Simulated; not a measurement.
# Charge state +1 of I_O in CaO (Fm-3m), part 2 of 2

Aim: the structure, spin and electronic states of I_O in CaO (Fm-3m) with charge +1. The model is a cell of 54 host atoms with 1 O taken out and 1 I put in.

Plane-wave PAW DFT, r2SCAN; relaxation and single points of a defect supercell at fixed charge in a uniform background.

So far: Starting point; Relaxing the atoms, r2SCAN.

## (3) Single point

Level of this step: plane-wave PAW DFT, r2SCAN; single point of a charged defect supercell on the structure relaxed with r2SCAN; PAW set soft_1.

Defect states can disperse in a cell of this size, so the energy is taken again at a 2×2×2 shifted mesh, on the relaxed structure. This run also reports how far each state near the gap is spread.

The sampling is now a 2×2×2 shifted mesh.

The input, qp1.point/input.yaml:

```yaml
crystal:
  checkpoint: "../qp1.relax.run"
  host: checkpoint
total_charge: 1
basis:
  ecutwfc: 500
  xc_grid: 2
hamiltonian:
  xc: r2scan
  pseudopotentials: { kind: paw, paw: { folder: soft_1 } }
kpoints:
  mp_grid: { grid: [2, 2, 2], shift: [0.5, 0.5, 0.5] }
scf:
  occupations: { method: fermi_dirac, width: 0.01 }
  max_iter: 60
output:
  forces: true
  eigenvalues: true
  charged_corrections:
    epsilon: 3.85
    static_epsilon: 16.67
    defect_position: [0.5, 0.5, 0.5]
  eigenstates: { localisation: true }
  populations: true
  band_densities: [{ bands: [v1, v1] }, { bands: [c1, c1] }]
  write_density: true
  write_potential: true
  volumetric_format: npy
  elf: true
checkpoint:
  read: "../qp1.relax.run"
  write: "../qp1.point.run"
  compress: false
  write_wavefunctions: false
  write_every: 100000
```

Started as:

```
$ dft run input.yaml --threads 4 --pin off --max-ram 15073MiB --backend cpu --events-out ev --progress --plain --runs-dir out
```

Numbers of over 12 decimals in the logs are rounded to 6 here.

The log of the run:

```text
[...]
crystal.checkpoint: the structure is that of <dir>, a `relax` run, at its step 6: its result, under r2scan at a charge of 1 e; 54 atoms read, 0 with a starting moment; crystal.structure_sha256 for this input is
[...]
Crystal: 54 atoms, lattice volume = 744.345 Å³
Basis set: ecut = 500 eV, 18883 PW (Γ), exchange–correlation on 150×150×150 points (8 copies of the dense FFT grid, shifted against one another)
Bands: 275, of which v1, the nominal top of the filled ones, is band 221 counted from 1 (220 counted from 0)
Symmetry: 1 space group operations
[...]
k-points: 4 of 8 (time reversal used)
[...]
Stability of the state it starts from, as read at its close in the unpolarized treatment: not read negative (Ritz values of 1 − χ₀K, real part plus size of imaginary part, from 1.1 to 1.7, by its mixing steps under no symmetry)
[...]
SCF iter   6: F=-71605.261849 eV  HF=-71605.261849 eV  |F-HF|=1.09e-9  |Δ(HF+E_count)|=   1.85e-7  Δρ=1.93e-6  dr2=2.09e-8  dr2_τ=3.79e-9  ethr=2.26e-11  ⟨swp⟩=23.2  Hψ=11645  notcnv=0
SCF 1 converged in 6 iterations: F = -71605.261849 eV  dr2 = 2.09e-8
[...]
SCF converged after 6 iterations
Free energy (F): -71605.261849 eV
[...]
Internal energy: -71605.261849 eV  (E = F + TS)
E sigma→0 (E₀):  -71605.261849 eV
Fermi energy:    10.047241 eV
[...]
--- Forces (eV/Å), atoms counted from 1 ---
  atom   1  Ca    -0.00096130    -0.00056364    -0.00148028
  atom   2  O     -0.00116193    -0.00061500    -0.00155750
  [... 25 atoms left out ...]
  atom  28  I      0.00008068    -0.00028193    -0.00219193
  atom  29  Ca    -0.00484282    -0.00444811     0.00939415
  [... 3 atoms left out ...]
  atom  33  Ca    -0.00634029     0.01086320    -0.00610081
  atom  34  O      0.00584025     0.00075585     0.00555951
  atom  35  Ca    -0.01126406     0.00473075     0.00342441
  [... 8 atoms left out ...]
  atom  44  O     -0.00608158     0.00063890     0.00502761
  atom  45  Ca     0.01100370    -0.00568099    -0.00597037
  atom  46  O     -0.00048888     0.00577822     0.00632249
  atom  47  Ca     0.00592448    -0.01038035     0.00411398
  [... 3 atoms left out ...]
  atom  51  Ca     0.00452685     0.00381399    -0.01169717
  [... 3 atoms left out ...]
  max |Σ_I F_I| component: 4.31e-2 eV/Å
--- Charged-cell corrections in eV (Makov–Payne, q = +1.000 e, ε = 3.850 of the electrons, 16.670 with the ions) ---
[...]
E_corr1          = +0.595995  (monopole, q²α_M/2εL)
  F Makov-Payne    = n/a  (the rows are of the electrons' constant alone; dft place-levels tells what screens the charge)
[...]
--- Band table (eV) ---
[...]
[... further k-points left out ...]
--- Löwdin populations: 54 sites ---
  site symbol       q [e]
     0     Ca      8.3187
     1      O      7.3621
  [... 25 atoms left out ...]
    27      I     17.5338
    28     Ca      8.3325
  [... 3 atoms left out ...]
    32     Ca      8.3325
    33      O      7.3607
    34     Ca      8.3325
  [... 8 atoms left out ...]
    43      O      7.3609
    44     Ca      8.3325
    45      O      7.3607
    46     Ca      8.3325
  [... 3 atoms left out ...]
    50     Ca      8.3325
  [... 3 atoms left out ...]
  spilling = 0.018112 (of n_electrons = 442.000000)
--- Band densities, each state counted as filled ---
  window                                       electrons  max residual (eV)  cut levels
  bands: [v1, v1]                               2.000000             1.1e-9           1
  bands: [c1, c1]                               2.000000             2.4e-4           1
```

Elapsed: 2.1 min, on 4 threads of Intel Xeon Platinum 8259CL at 2.50GHz (Skylake/Cascade Lake), shared host; peak memory 4.8 GiB.

Under r2SCAN at a 2×2×2 shifted mesh the largest force component on this structure is 0.02 eV/Å.

States next to the filling edge at the first k-point, on the run's own zero (eigenstates.tsv). The participation number counts the atoms that a state is spread over, of 54; bands count from 0.

```
spin  band  energy (eV)  occupation  participation  largest share on  share
both   215        7.547        2.00           19.7                O4   0.08
both   216        7.576        2.00           26.2                O8   0.06
both   217        7.576        2.00           26.2               O52   0.06
both   218        7.708        2.00           27.4               O26   0.05
both   219        7.861        2.00           26.9               O16   0.06
both   220        7.861        2.00           26.9               O12   0.06
both   221       12.436        0.00           45.4              Ca35   0.03
both   222       12.436        0.00           45.4              Ca51   0.03
both   223       12.542        0.00           42.5               I28   0.04
both   224       12.873        0.00           43.7              Ca35   0.04
both   225       12.873        0.00           43.7              Ca51   0.04
```

Under r2SCAN at the first k-point of a 2×2×2 shifted mesh, the highest filled state is spread over 27 of 54 atoms, and the lowest empty one, 4.58 eV above it, is spread over 45 of 54 atoms.

Löwdin populations of the atoms near the centre, and their excess over far atoms of the same element, which can also hold differences between inequivalent host sites (the log counts sites from 0):

```
atom  distance from the centre (Å)  electrons  excess
 I28                          0.00     17.534       -
Ca51                          2.71      8.332   0.001
Ca47                          2.71      8.333   0.001
Ca45                          2.71      8.333   0.001
Ca35                          2.71      8.333   0.001
Ca33                          2.71      8.333   0.001
Ca29                          2.71      8.333   0.001
 O46                          3.41      7.361  -0.005
```

Smooth density of the highest filled band in the ac plane at fractional y = 0.500, through the centre, with atoms of O and I within 0.45 Å of it.

Values in units of 1e-2 Å⁻³, 13 rows by 16 columns, each cell a mean:
```
0.2 0.8 0.4 0.0 0.0 0.0 0.4 0.6 0.1 0.0 0.0 0.2 0.5 0.1 0.0 0.0
0.2 2.5 6.3 0.9 0.1 0.0 0.5 4.1 2.0 0.1 0.0 0.3 3.0 3.3 0.3 0.0
0.0 0.2 3.1 6.1 0.8 0.0 0.0 0.9 4.8 1.1 0.1 0.0 0.5 4.0 2.8 0.2
0.0 0.0 0.2 0.8 0.4 0.0 0.0 0.1 0.5 0.5 0.1 0.0 0.0 0.2 0.6 0.2
0.1 0.2 0.1 0.0 0.0 0.2 0.6 0.4 0.1 0.0 0.0 0.1 0.1 0.0 0.0 0.0
0.2 1.5 1.9 0.2 0.0 0.3 1.0 1.1 0.2 0.1 0.0 0.4 2.1 1.2 0.1 0.0
0.1 0.9 4.2 4.0 0.4 0.1 0.3 0.5 1.1 0.6 0.2 0.1 1.7 4.8 2.7 0.2
0.0 0.0 0.2 1.3 0.6 0.1 0.0 0.1 0.7 1.2 0.5 0.0 0.0 0.4 1.2 0.4
0.0 0.1 0.0 0.0 0.1 0.0 0.1 0.1 0.2 0.4 0.2 0.0 0.1 0.0 0.1 0.1
0.2 0.9 0.9 0.1 0.0 0.1 0.5 1.3 0.3 0.0 0.0 0.4 1.6 0.8 0.0 0.0
0.1 1.2 5.3 2.2 0.2 0.0 0.3 3.8 3.3 0.2 0.0 0.3 3.7 6.7 1.4 0.1
0.0 0.0 0.9 3.2 0.7 0.1 0.0 0.5 3.6 1.2 0.1 0.0 0.2 2.9 3.9 0.5
0.1 0.0 0.0 0.2 0.2 0.0 0.0 0.0 0.2 0.3 0.1 0.0 0.0 0.1 0.4 0.2
```
Columns run along a (10.2 Å), rows up along c (10.2 Å). Atoms in or near the plane, at fractional coordinates: O at (0.17, 0.17), O at (0.16, 0.50), O at (0.16, 0.84), O at (0.50, 0.16), I at (0.50, 0.50), O at (0.50, 0.84), O at (0.84, 0.16), O at (0.84, 0.50), O at (0.83, 0.83).

Smooth density of the lowest empty band in the ac plane at fractional y = 0.500, through the centre, with atoms of O and I within 0.45 Å of it.

Ten steps, logarithmic in the rise over the least value, from '_' (0.25 × 1e-3 Å⁻³) to '@' (4.39 × 1e-3 Å⁻³), each cell a mean:
```
@@%%%%####%%%%@@@@@@%%######%%%%@@@@%%%%##########%%%%@@@@
%%%%##******%%@@@@@@%%**++**####%%@@@@%%##**====++##%%@@@@
%%##**++******##%%@@%%**++**%%####%%%%%%##**==++******%%%%
%%##****%%%%**++##%%%%**++##@@%%****##%%##**++##%%##++**##
%%%%##**####++--**%%%%##****@@%%****##%%%%##++**##**==++##
@@@@%%##**==..--**%%@@@@%%**++**++++##%%@@%%##++++++==++##
@@@@@@%%##******##%%@@@@@@%%##**++**##%%@@@@%%##********##
%%@@@@@@%%%%%%%%%%@@@@@@@@@@@@%%%%##%%%%@@@@@@%%%%%%%%%%%%
%%########%%%%@@@@@@@@@@@@@@@@@@@@@@%%%%##########%%%%@@%%
%%##**++++**##@@@@@@@@@@%%##%%%%@@@@@@%%##**++****##%%@@@@
%%##**++****++##@@@@@@%%********%%@@@@%%##++++**######%%@@
%%######@@@@##++##@@@@@@**##%%##**%%@@@@%%****@@@@%%####%%
%%%%####%%%%##++**%%@@@@%%**##%%++##@@@@@@##++##%%##**##%%
%%@@%%##****++++**##%%@@@@%%##****%%@@@@@@@@##++++++++**##
%%@@@@%%##******####%%@@@@@@@@@@%%@@@@@@@@@@@@##******####
%%%%%%%%%%%%%%%%%%%%%%%%%%%%@@@@@@@@@@@@@@@@@@%%%%%%%%%%%%
%%##########%%@@@@@@%%######%%%%@@@@@@@@%%%%######%%@@@@@@
%%##++++++**##%%@@@@%%**++++++##%%@@@@@@%%**====**##%%@@@@
%%**====****++##%%%%%%**++**##****%%%%%%##++__==****##%%@@
%%##++++##%%**++##%%%%****##@@%%++**##%%##++++##%%##**##%%
%%##****####**++**##%%##**##@@%%++++##%%%%##**##%%**++**##
%%%%%%##**++--++**%%%%%%%%######++++##%%@@@@%%****++**##%%
@@@@@@%%##******##%%%%@@@@%%%%##****##%%@@@@@@%%##**##%%%%
@@@@@@%%%%%%%%%%%%%%%%%%%%%%%%%%%%%%%%%%%%@@@@%%%%%%%%%%@@
```
Columns run along a (10.2 Å), rows up along c (10.2 Å). Atoms in or near the plane, at fractional coordinates: O at (0.17, 0.17), O at (0.16, 0.50), O at (0.16, 0.84), O at (0.50, 0.16), I at (0.50, 0.50), O at (0.50, 0.84), O at (0.84, 0.16), O at (0.84, 0.50), O at (0.83, 0.83).

Electrostatic potential energy in the ac plane at fractional y = 0.500, through the centre, with atoms of O and I within 0.45 Å of it. With pseudopotentials it is smooth inside the atoms' cores, unlike the true potential.

Ten even steps from '0' (-30 eV) to '9' (13 eV), each cell a mean:
```
99999999999999999999999999999
99988999999998999999999899999
99832589999972269999995238999
99830049999971005999995002899
99972028999996103999998401599
99998669999999867999999975899
99999999999999999999999999999
99999999999999999999999999999
99999999999877899999999999999
99999999998621368999999899999
99832599998402214899995237999
99830049999604860589996001799
99972028999841561179999400599
99998669999985100278999975799
99999999999998754689999999999
99999999999999998899999999999
99999999999999999999999999999
99999999999999999999999999999
99842589999973369999996248999
99930049999971016999995002799
99972017999995103999998400599
99998668999999756999999965799
99999999999999999999999999999
99999999999999999999999999999
```
Columns run along a (10.2 Å; values clipped at the 3rd and 97th percentile), rows up along c (10.2 Å). Atoms in or near the plane, at fractional coordinates: O at (0.17, 0.17), O at (0.16, 0.50), O at (0.16, 0.84), O at (0.50, 0.16), I at (0.50, 0.50), O at (0.50, 0.84), O at (0.84, 0.16), O at (0.84, 0.50), O at (0.83, 0.83).

From the caveats of place-levels on the r2SCAN run of this state at a 2×2×2 shifted mesh, each cut to its opening words:

- charge +1: how wide its charge is, is not read beside other atoms or cores, and a band state would take no correction
- charge +1: its alignment with the host at atomic sites is doubtful: the cell is too small to show whether the defect's potential has decayed: take a larger one

## (4) Summary of results

```
charge                                                                 : +1
total moment                                                           : none, the run has no spin polarisation
energy gained in the first finished relaxation of this state as set up : 7.15 eV, from the randomly displaced start
largest displacement from the ideal sites                              : 0.31 Å
neighbours of I28                                                      : Ca 2.71, Ca 2.71, Ca 2.71, Ca 2.71, Ca 2.71, Ca 2.71 Å
move of I28 off its site                                               : 0.00 Å
highest filled state at the first k-point                              : spread over 27 of 54 atoms
lowest empty state at the first k-point                                : 4.58 eV above it, spread over 45 of 54 atoms
```

In words: At charge +1 the cell relaxes by 7.15 eV from its start (a figure that depends in part on that start) in its first finished relaxation; after the last one (r2SCAN) atoms stand up to 0.31 Å from the ideal sites; at the first k-point the highest filled state is spread over 27 of 54 atoms and the lowest empty one lies 4.58 eV above it. place-levels (r2SCAN) holds charge +1 at 0 μB, and puts (+1/0) at 4.17 eV above the valence top, with a gap of 4.20 eV. The energy fell by 7.148 eV from the randomly displaced start; against the sites as typed, Ca51 ends farthest off, by 0.31 Å, once the mean shift is taken out. Against a neutral run at the same places, place-levels reads the difference in charge as wide (3.66 Å where it is widest against the cell, wide from 1.44 Å); the carrier so read can be that of either run. Limits: r2SCAN makes the gap too small and tends to spread out bound carriers; spin–orbit coupling, which can matter with heavy atoms, is left out.

[Logs are printed without paths, hosts, clocks, repeated set-up lines and the standing remarks that a program may print on its own settings, such as how far it seeks lower states.]

[Hosts, paths, dates, database ids (printed as entryN), source tags and the programs' standing remarks are cut or masked in the printed files.]

[A defect's name tells the site on which it was built; relaxed atoms can leave that site.]

[For some hosts the program warned that the k-mesh of the response run may be too coarse for force constants and the static dielectric constant; such warnings are not shown here.]
